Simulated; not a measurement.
## Collinear magnetic orders of BaCr2As2

Wanted: the moments of BaCr2As2 and the energy of each order that was tried.

Program: an electronic-structure code. Level of theory: PBEsol; plane-wave spin-polarised DFT, collinear, PAW, self-consistent single point; PAW set soft_1. Results are calculated unless marked as measured.

**Measured values to reproduce.**

“Antiferromagnetic structure and electronic properties of BaCr2As2 and BaCrFeAs2” (2017, arxiv:1701.03127) reports for BaCr2As2, ThCr2Si2 type tetragonal, by powder neutron diffraction (polycrystalline, instrument E9, 2 K): moment (ordered moment per Cr, G-type AFM) 1.88 ± 0.02 μB [E9 instrument value, called more reliable; E2 data give 1.80(2) muB].

This is a report of a sequence of runs, with most program output left out.

In doubt: couplings from runs with rigid moments are approximate, which bears on exchange couplings and what follows from them.

**1. Starting point**

The structure is tetragonal, space group I4/mmm (No. 139). The conventional cell has a = 4.130 Å, b = 4.130 Å, c = 12.993 Å, α = 90.00°, β = 90.00°, γ = 90.00°. Ba has 8 As at 3.50 Å and 8 Cr at 3.85 Å nearest. Nearest to Cr lie 4 As at 2.45 Å and 4 Cr at 2.92 Å and 4 Ba at 3.85 Å. Nearest to As lie 4 Cr at 2.45 Å and 4 Ba at 3.50 Å. Farther neighbours are not listed.

Coordinates:

```cif
data_structure
_symmetry_space_group_name_H-M 'P 1'
_symmetry_Int_Tables_number 1
_cell_length_a 7.1229
_cell_length_b 7.1229
_cell_length_c 7.1229
_cell_angle_alpha 146.293
_cell_angle_beta 146.293
_cell_angle_gamma 48.411
_cell_volume 110.82
loop_
_atom_site_label
_atom_site_type_symbol
_atom_site_fract_x
_atom_site_fract_y
_atom_site_fract_z
_atom_site_occupancy
Ba1 Ba 0.00000 0.00000 0.00000 1
Cr2 Cr 0.75000 0.25000 0.50000 1
Cr3 Cr 0.25000 0.75000 0.50000 1
As4 As 0.35179 0.35179 0.00000 1
As5 As 0.64821 0.64821 0.00000 1
```

**2. Start 1: ferro ++**

The first start has every moment pointing the same way.

The input, input.yaml:

```yaml
crystal:
  lattice:
    - [-2.065104, 2.065104, 6.496691]
    - [2.065104, -2.065104, 6.496691]
    - [2.065104, 2.065104, -6.496691]
  atoms:
    - { symbol: Ba, position: [0.0, 0.0, 0.0] }
    - { symbol: Cr, position: [0.75, 0.25, 0.5], spin: 2.5 }
    - { symbol: Cr, position: [0.25, 0.75, 0.5], spin: 2.5 }
    - { symbol: As, position: [0.351788, 0.351788, 0.0] }
    - { symbol: As, position: [0.648212, 0.648212, 0.0] }
magnetization:
  spin_polarized: true
kpoints:
  mp_grid: { grid: [14, 14, 14] }
hamiltonian:
  xc: pbesol
  pseudopotentials: { kind: paw, paw: { folder: soft_1 }, xc_functional: pbe }
scf:
  occupations: { method: fermi_dirac, width: 0.1 }
  lower_state_search: "off"
checkpoint:
  write: ground.run
  compress: false
  write_wavefunctions: false
  write_every: 100000
```

Command:

```
$ dft run input.yaml --threads 4 --pin off --max-ram 8192MiB --backend cpu --events-out ev --progress --plain --runs-dir out
```

The job ended after 55 s (4 threads of Arm Neoverse V2, shared host; peak memory 1.6 GiB).

Site moment by atom:

```
atom  site moment (μB)
 Ba1              0.00
 Cr2              2.14
 Cr3              2.14
 As4             -0.07
 As5             -0.07
```

The run ends ferromagnetic, with moments up to 2.14 μB.

**3. Order 2, typed as antiferro +−**

Opposed moments come next; the k mesh has the same density, so that energies compare.

Changes to input.yaml since step 2:

```diff
@@ -8,3 +8,3 @@
     - { symbol: Cr, position: [0.75, 0.25, 0.5], spin: 2.5 }
-    - { symbol: Cr, position: [0.25, 0.75, 0.5], spin: 2.5 }
+    - { symbol: Cr, position: [0.25, 0.75, 0.5], spin: -2.5 }
     - { symbol: As, position: [0.351788, 0.351788, 0.0] }
@@ -26 +26,6 @@
   write_every: 100000
+output:
+  write_density: true
+  write_potential: true
+  elf: true
+  volumetric_format: npy
```

Wall time 1.8 min (4 threads); peak memory 1.7 GiB.

Site moment by atom:

```
atom  site moment (μB)
 Ba1              0.00
 Cr2              2.40
 Cr3             -2.40
 As4              0.00
 As5              0.00
```

The run ends antiferromagnetic, with moments up to 2.40 μB, 25.0 meV an atom below the first run in free energy.

Spin density in the ac plane of the conventional cell at fractional y = 0.000, with atoms of Ba and Cr and As within 0.2 Å of it.

Values in e/Å³, 24 rows by 14 columns, each cell a mean:
```
 0.0  0.0  0.0  0.0  0.0  0.0  0.0  0.0  0.0  0.0  0.0  0.0  0.0  0.0
 0.0  0.0  0.0  0.0  0.0  0.0  0.0  0.0  0.0  0.0  0.0  0.0  0.0  0.0
 0.0  0.0  0.0  0.0  0.0  0.0  0.0  0.0  0.0  0.0  0.0  0.0  0.0  0.0
 0.0  0.0  0.0  0.0  0.0  0.0  0.1  0.1  0.1  0.0  0.0  0.0  0.0  0.0
 0.0  0.0  0.0  0.0  0.1  0.2  0.5  0.6  0.4  0.2  0.1  0.0  0.0  0.0
 0.0  0.0  0.0  0.1  0.2  0.8  2.2  2.8  1.5  0.5  0.1  0.0  0.0  0.0
 0.0  0.0  0.0  0.1  0.2  0.7  1.6  2.1  1.1  0.4  0.1  0.0  0.0  0.0
 0.0  0.0  0.0  0.0  0.0  0.1  0.2  0.3  0.2  0.1  0.0  0.0  0.0  0.0
 0.0  0.0  0.0  0.0  0.0  0.0  0.0  0.0  0.0  0.0  0.0  0.0  0.0  0.0
 0.0  0.0  0.0  0.0  0.0  0.0  0.0  0.0  0.0  0.0  0.0  0.0  0.0  0.0
 0.0  0.0  0.0  0.0  0.0  0.0  0.0  0.0  0.0  0.0  0.0  0.0  0.0  0.0
 0.0  0.0  0.0  0.0  0.0  0.0  0.0  0.0  0.0  0.0  0.0  0.0  0.0  0.0
 0.0  0.0  0.0  0.0  0.0  0.0  0.0  0.0  0.0  0.0  0.0  0.0  0.0  0.0
 0.0  0.0  0.0  0.0  0.0  0.0  0.0  0.0  0.0  0.0  0.0  0.0  0.0  0.0
 0.0  0.0  0.0  0.0  0.0  0.0  0.0  0.0  0.0  0.0  0.0  0.0  0.0  0.0
 0.0  0.0  0.0  0.0  0.0  0.0 -0.1 -0.1  0.0  0.0  0.0  0.0  0.0  0.0
 0.0  0.0  0.0  0.0 -0.1 -0.2 -0.5 -0.6 -0.4 -0.1  0.0  0.0  0.0  0.0
 0.0  0.0  0.0 -0.1 -0.2 -0.9 -2.2 -2.8 -1.5 -0.5 -0.1  0.0  0.0  0.0
 0.0  0.0  0.0 -0.1 -0.2 -0.6 -1.6 -2.1 -1.1 -0.4 -0.1  0.0  0.0  0.0
 0.0  0.0  0.0  0.0 -0.1 -0.1 -0.2 -0.3 -0.2 -0.1 -0.1  0.0  0.0  0.0
 0.0  0.0  0.0  0.0  0.0  0.0  0.0  0.0  0.0  0.0  0.0  0.0  0.0  0.0
 0.0  0.0  0.0  0.0  0.0  0.0  0.0  0.0  0.0  0.0  0.0  0.0  0.0  0.0
 0.0  0.0  0.0  0.0  0.0  0.0  0.0  0.0  0.0  0.0  0.0  0.0  0.0  0.0
 0.0  0.0  0.0  0.0  0.0  0.0  0.0  0.0  0.0  0.0  0.0  0.0  0.0  0.0
```
Columns run along a (4.1 Å), rows up along c (13.0 Å), edges of the conventional cell, whose origin can differ from the input's. Atoms in or near the plane, at fractional coordinates: Ba at (0.00, 0.00), Cr at (0.50, 0.75), Cr at (0.50, 0.25), As at (0.00, 0.35), As at (0.00, 0.65).

Valence density in the ac plane of the conventional cell at fractional y = 0.000, with atoms of Ba and Cr and As within 0.2 Å of it. It is the smooth field of the valence electrons, not physical close to the nuclei.

Values in e/Å³, 24 rows by 14 columns, each cell a mean:
```
 1  1  1  1  0  0  0  0  0  0  0  1  1  1
 1  1  1  0  0  0  0  0  0  0  0  0  1  1
 0  0  0  0  0  0  0  0  0  0  0  0  0  0
 0  0  0  0  0  0  0  0  0  0  0  0  0  0
 0  0  0  0  0  1  2  3  1  0  0  0  0  0
 0  0  0  0  1  5 13 16  9  2  0  0  0  0
 1  0  0  0  1  3  9 12  6  2  0  0  0  1
12  5  1  1  0  0  1  1  1  0  0  1  2  8
32 12  2  1  0  0  0  0  0  0  0  1  5 22
 3  1  1  0  0  0  0  0  0  0  0  0  1  2
 0  0  0  0  0  0  0  0  0  0  0  0  0  0
 0  0  0  0  0  0  0  0  0  0  0  0  0  0
 0  0  0  0  0  0  0  0  0  0  0  0  0  0
 0  0  0  0  0  0  0  0  0  0  0  0  0  0
 9  4  1  0  0  0  0  0  0  0  0  1  2  6
34 13  2  1  0  0  0  0  0  0  0  1  5 23
 4  2  1  0  0  1  2  3  1  1  0  1  1  3
 0  0  0  0  1  5 13 16  9  2  1  0  0  0
 0  0  0  0  1  3  9 12  6  2  0  0  0  0
 0  0  0  0  0  0  1  1  1  0  0  0  0  0
 0  0  0  0  0  0  0  0  0  0  0  0  0  0
 0  0  0  0  0  0  0  0  0  0  0  0  0  0
 1  1  1  0  0  0  0  0  0  0  0  1  1  1
 1  1  1  1  0  0  0  0  0  0  1  1  1  1
```
Columns run along a (4.1 Å), rows up along c (13.0 Å), edges of the conventional cell, whose origin can differ from the input's. Atoms in or near the plane, at fractional coordinates: Ba at (0.00, 0.00), Cr at (0.50, 0.75), Cr at (0.50, 0.25), As at (0.00, 0.35), As at (0.00, 0.65).

ELF in the ac plane of the conventional cell at fractional y = 0.000, with atoms of Ba and Cr and As within 0.2 Å of it. It is the smooth field of the valence electrons, not physical close to the nuclei.

Values, 24 rows by 14 columns, each cell a mean:
```
0.26 0.50 0.81 0.79 0.49 0.14 0.04 0.03 0.06 0.27 0.66 0.83 0.70 0.35
0.79 0.77 0.67 0.43 0.17 0.07 0.08 0.10 0.07 0.10 0.28 0.56 0.73 0.78
0.32 0.26 0.17 0.10 0.10 0.15 0.19 0.21 0.17 0.12 0.10 0.13 0.21 0.30
0.10 0.11 0.13 0.15 0.16 0.17 0.19 0.19 0.18 0.17 0.15 0.14 0.12 0.10
0.23 0.23 0.20 0.15 0.14 0.24 0.38 0.41 0.32 0.19 0.13 0.17 0.22 0.23
0.42 0.40 0.30 0.16 0.23 0.51 0.75 0.81 0.66 0.38 0.17 0.21 0.36 0.41
0.53 0.56 0.52 0.33 0.25 0.44 0.66 0.71 0.57 0.32 0.25 0.43 0.56 0.55
0.24 0.38 0.58 0.59 0.40 0.25 0.27 0.28 0.24 0.29 0.50 0.61 0.50 0.29
0.12 0.26 0.54 0.67 0.61 0.41 0.25 0.21 0.31 0.51 0.66 0.64 0.42 0.16
0.51 0.59 0.68 0.69 0.59 0.38 0.22 0.18 0.28 0.48 0.65 0.69 0.65 0.54
0.67 0.66 0.61 0.51 0.33 0.17 0.08 0.07 0.11 0.23 0.41 0.57 0.64 0.66
0.31 0.29 0.25 0.17 0.10 0.05 0.03 0.03 0.04 0.07 0.13 0.21 0.27 0.31
0.43 0.41 0.35 0.25 0.14 0.07 0.04 0.03 0.05 0.10 0.19 0.30 0.38 0.43
0.69 0.69 0.68 0.60 0.43 0.23 0.12 0.10 0.16 0.32 0.51 0.65 0.69 0.69
0.36 0.48 0.64 0.69 0.62 0.42 0.25 0.21 0.32 0.52 0.67 0.68 0.58 0.41
0.09 0.23 0.53 0.66 0.58 0.36 0.22 0.19 0.26 0.46 0.64 0.63 0.40 0.13
0.37 0.48 0.59 0.52 0.31 0.27 0.37 0.41 0.32 0.26 0.41 0.58 0.55 0.41
0.53 0.53 0.45 0.26 0.25 0.50 0.75 0.81 0.65 0.37 0.21 0.34 0.51 0.53
0.35 0.33 0.25 0.15 0.21 0.45 0.66 0.71 0.58 0.32 0.15 0.19 0.30 0.35
0.18 0.19 0.19 0.16 0.14 0.18 0.26 0.28 0.23 0.15 0.14 0.17 0.19 0.19
0.09 0.10 0.10 0.12 0.15 0.18 0.20 0.21 0.19 0.17 0.14 0.11 0.10 0.10
0.51 0.44 0.30 0.15 0.09 0.11 0.16 0.18 0.14 0.10 0.11 0.21 0.37 0.48
0.72 0.78 0.77 0.58 0.27 0.08 0.06 0.07 0.06 0.14 0.41 0.70 0.80 0.75
0.10 0.34 0.77 0.82 0.55 0.16 0.04 0.03 0.06 0.32 0.71 0.84 0.61 0.17
```
Columns run along a (4.1 Å), rows up along c (13.0 Å), edges of the conventional cell, whose origin can differ from the input's. Atoms in or near the plane, at fractional coordinates: Ba at (0.00, 0.00), Cr at (0.50, 0.75), Cr at (0.50, 0.25), As at (0.00, 0.35), As at (0.00, 0.65).

**4. Order 3, typed as antiferro q=(0,0,1/2) +−+−**

Wavevectors q are in fractions of the reciprocal vectors of the first cell as typed.

The cell is doubled to 10 atoms to hold this order.

input.yaml, the sections that differ from step 3:

```yaml
crystal:
  lattice:
    - [-2.065104, 2.065104, 6.496691]
    - [2.065104, -2.065104, 6.496691]
    - [4.130208, 4.130208, -12.993382]
  atoms:
    - { symbol: Ba, position: [0.0, 0.0, 0.0] }
    - { symbol: Ba, position: [0.0, 0.0, 0.5] }
    - { symbol: Cr, position: [0.75, 0.25, 0.25], spin: 2.5 }
    - { symbol: Cr, position: [0.75, 0.25, 0.75], spin: -2.5 }
    - { symbol: Cr, position: [0.25, 0.75, 0.25], spin: 2.5 }
    - { symbol: Cr, position: [0.25, 0.75, 0.75], spin: -2.5 }
    - { symbol: As, position: [0.351788, 0.351788, 0.0] }
    - { symbol: As, position: [0.351788, 0.351788, 0.5] }
    - { symbol: As, position: [0.648212, 0.648212, 0.0] }
    - { symbol: As, position: [0.648212, 0.648212, 0.5] }
kpoints:
  mp_grid: { grid: [14, 14, 7] }
# magnetization, hamiltonian, scf, checkpoint: as in step 3
# output: removed
```

It took 1.9 min on 4 threads; peak memory 4.3 GiB; 7.7 min of CPU time.

Site moment by atom:

```
atom  site moment (μB)
 Ba1              0.00
 Ba2              0.00
 Cr3              2.25
 Cr4             -2.25
 Cr5              2.25
 Cr6             -2.25
 As7              0.00
 As8              0.00
 As9              0.00
As10              0.00
```

The run ends antiferromagnetic, with moments up to 2.25 μB, 42.0 meV an atom above the first run in free energy.

**5. Start 4: antiferro q=(1/2,1/2,1/2) +−+−**

The density is converged from the given moments; the state reached depends on that start.

This order needs a doubled cell of 10 atoms.

This run holds the same structure in another cell (a 7.123 → 14.246 Å, b 7.123 → 12.993 Å, c 14.246 → 4.130 Å, α 146.3 → 90.0°, β 146.3 → 73.1°, γ 48.4 → 24.2°).

input.yaml, the sections that differ from step 4:

```yaml
crystal:
  lattice:
    - [-4.130208, 4.130208, 12.993382]
    - [0.0, 0.0, 12.993382]
    - [0.0, 4.130208, 0.0]
  atoms:
    - { symbol: Ba, position: [0.0, 0.0, 0.0] }
    - { symbol: Ba, position: [0.5, 0.0, 0.0] }
    - { symbol: Cr, position: [0.0, 0.25, 0.5], spin: 2.5 }
    - { symbol: Cr, position: [0.5, 0.25, 0.5], spin: -2.5 }
    - { symbol: Cr, position: [0.5, 0.75, 0.5], spin: 2.5 }
    - { symbol: Cr, position: [0.0, 0.75, 0.5], spin: -2.5 }
    - { symbol: As, position: [0.0, 0.351788, 0.0] }
    - { symbol: As, position: [0.5, 0.351788, 0.0] }
    - { symbol: As, position: [0.0, 0.648212, 0.0] }
    - { symbol: As, position: [0.5, 0.648212, 0.0] }
kpoints:
  mp_grid: { grid: [7, 14, 14] }
# magnetization, hamiltonian, scf, checkpoint: as in step 4
```

It took 59 s on 4 threads; peak memory 3 GiB; 3.8 min of CPU time.

The run ends antiferromagnetic, with moments up to 2.11 μB, 1.82 meV an atom below the first run in free energy.

**6. Run 5 (antiferro q=(0,1/2,0) +−+−)**

The cell is doubled to 10 atoms to hold this order.

This run holds the same structure in another cell (a 14.246 → 7.123 Å, b 12.993 → 14.246 Å, c 4.130 → 7.123 Å, α 90.0 → 146.3°, β 73.1 → 146.3°, γ 24.2 → 48.4°).

input.yaml, the sections that differ from step 5:

```yaml
crystal:
  lattice:
    - [-2.065104, 2.065104, 6.496691]
    - [4.130208, -4.130208, 12.993382]
    - [2.065104, 2.065104, -6.496691]
  atoms:
    - { symbol: Ba, position: [0.0, 0.0, 0.0] }
    - { symbol: Ba, position: [0.0, 0.5, 0.0] }
    - { symbol: Cr, position: [0.75, 0.125, 0.5], spin: 2.5 }
    - { symbol: Cr, position: [0.75, 0.625, 0.5], spin: -2.5 }
    - { symbol: Cr, position: [0.25, 0.375, 0.5], spin: 2.5 }
    - { symbol: Cr, position: [0.25, 0.875, 0.5], spin: -2.5 }
    - { symbol: As, position: [0.351788, 0.175894, 0.0] }
    - { symbol: As, position: [0.351788, 0.675894, 0.0] }
    - { symbol: As, position: [0.648212, 0.324106, 0.0] }
    - { symbol: As, position: [0.648212, 0.824106, 0.0] }
kpoints:
  mp_grid: { grid: [14, 7, 14] }
# magnetization, hamiltonian, scf, checkpoint: as in step 5
```

It took 2.7 min on 4 threads; peak memory 6.2 GiB.

The run ends antiferromagnetic, with moments up to 2.29 μB, 15.2 meV an atom above the first run in free energy.

**7. Ranking**

Lowest of the starts tried; no proof of the ground state. Ranking, by row:

```
                   typed order        final state  order kept  energy over the lowest (meV an atom)  energy (meV a magnetic atom)  largest moment (μB)  net moment (μB a cell)  atoms
                  antiferro +-  antiferromagnetic         yes                                     0                             0                2.396                       0      5
antiferro q=(1/2,1/2,1/2) +-+-  antiferromagnetic         yes                                 23.21                         58.03                2.108                       0     10
                      ferro ++      ferromagnetic         yes                                 25.03                         62.58                2.138                   4.688      5
    antiferro q=(0,1/2,0) +-+-  antiferromagnetic         yes                                 40.24                         100.6                2.287                       0     10
    antiferro q=(0,0,1/2) +-+-  antiferromagnetic         yes                                 67.04                         167.6                2.251                       0     10
```

**8. Against a Heisenberg model**

Couplings from a run on the lowest state (rigid moments), the nearest shells, then any above a tenth of the largest J:

```
 pair  distance (Å)  mean J (meV)  range within the shell (meV)
Cr–Cr          2.92         -1.26                             0
Cr–Cr          4.13          25.9                             0
Cr–Cr          5.84         -2.10                             0
Cr–Cr          6.50          2.25                             0
Cr–Cr          6.53        -0.767                             0
Cr–Cr          7.12         -1.02                             0
Cr–Cr          7.70         0.442                          0.34
Cr–Cr          8.26         -1.58                             0
```

With E = −Σ J e·e over ordered pairs, summed pair by pair out to 11.29 Å, the orders cost (meV a magnetic atom):

```
                   typed order  self-consistent  from the couplings
                  antiferro +-              0.0                 0.0
antiferro q=(1/2,1/2,1/2) +-+-             58.0                15.6
                      ferro ++             62.6                20.1
    antiferro q=(0,1/2,0) +-+-            100.6                88.8
    antiferro q=(0,0,1/2) +-+-            167.6               205.8
```

**9. Summary of results**

```json
{"lowest state found": "antiferromagnetic (typed antiferro +−)", "largest site moment in that state": "2.40 μB", "net moment a cell in that state": "0 μB", "next state": "antiferromagnetic, 58.0 meV a magnetic atom higher"}
```

**Reading.** Of the runs that finished, the antiferromagnetic state from the start «antiferro +−» lies lowest, with moments up to 2.40 μB, 58 meV a magnetic atom below the next, another antiferromagnetic state. A coupling run on the lowest state with moments reads a negative rotation (-47 meV a cell at q = (-0.50, -0.50, -0.50) of its cell, a point of a coarse mesh), so another order, collinear or not, may lie lower; for orders in the ranking the self-consistent energies outweigh this reading. The couplings rank the orders as the self-consistent runs do; the largest miss is 42.5 meV, on an order at 58.0 meV.

To bear in mind: Only free energies at a smearing of 0.1 eV are compared; with states at the Fermi level the differences shift at zero width. Only 5 distinct end states were reached, which is no proof of the ground state: further patterns and wavevectors are not in the ranking. Computed site moments are spin alone, inside a sphere; measured ones hold the orbital part as well. The cell is a computed entry of a database, at its computed volume; whether it is the phase that this substance takes at low temperature was not checked, so the results belong to this structure alone. The program's own search for lower states was off in the run that this rests on.

Comparison with the measured values:

| quantity | measured | PBEsol |
| --- | --- | --- |
| moment (Cr) (μB) | 1.88 | 2.40 (+27.4 %) |

Measured values from arxiv:1701.03127 (2017).

**Verdict.** The moment is off by +27.4 %. No cell relaxation is part of this session.

[Logs and program files are shortened in this print: banners, set-up blocks, solver, clock and traceback lines can be left out without a mark of their own.]

[Logs are printed without paths, hosts, clocks, repeated set-up lines and the standing remarks that a program may print on its own settings, such as how far it seeks lower states.]

[Hosts, paths, dates, database ids (printed as entryN), source tags and the programs' standing remarks are cut or masked in the printed files.]

[Where a cell is said to come from a database of computed structures, the database is the Materials Project.]
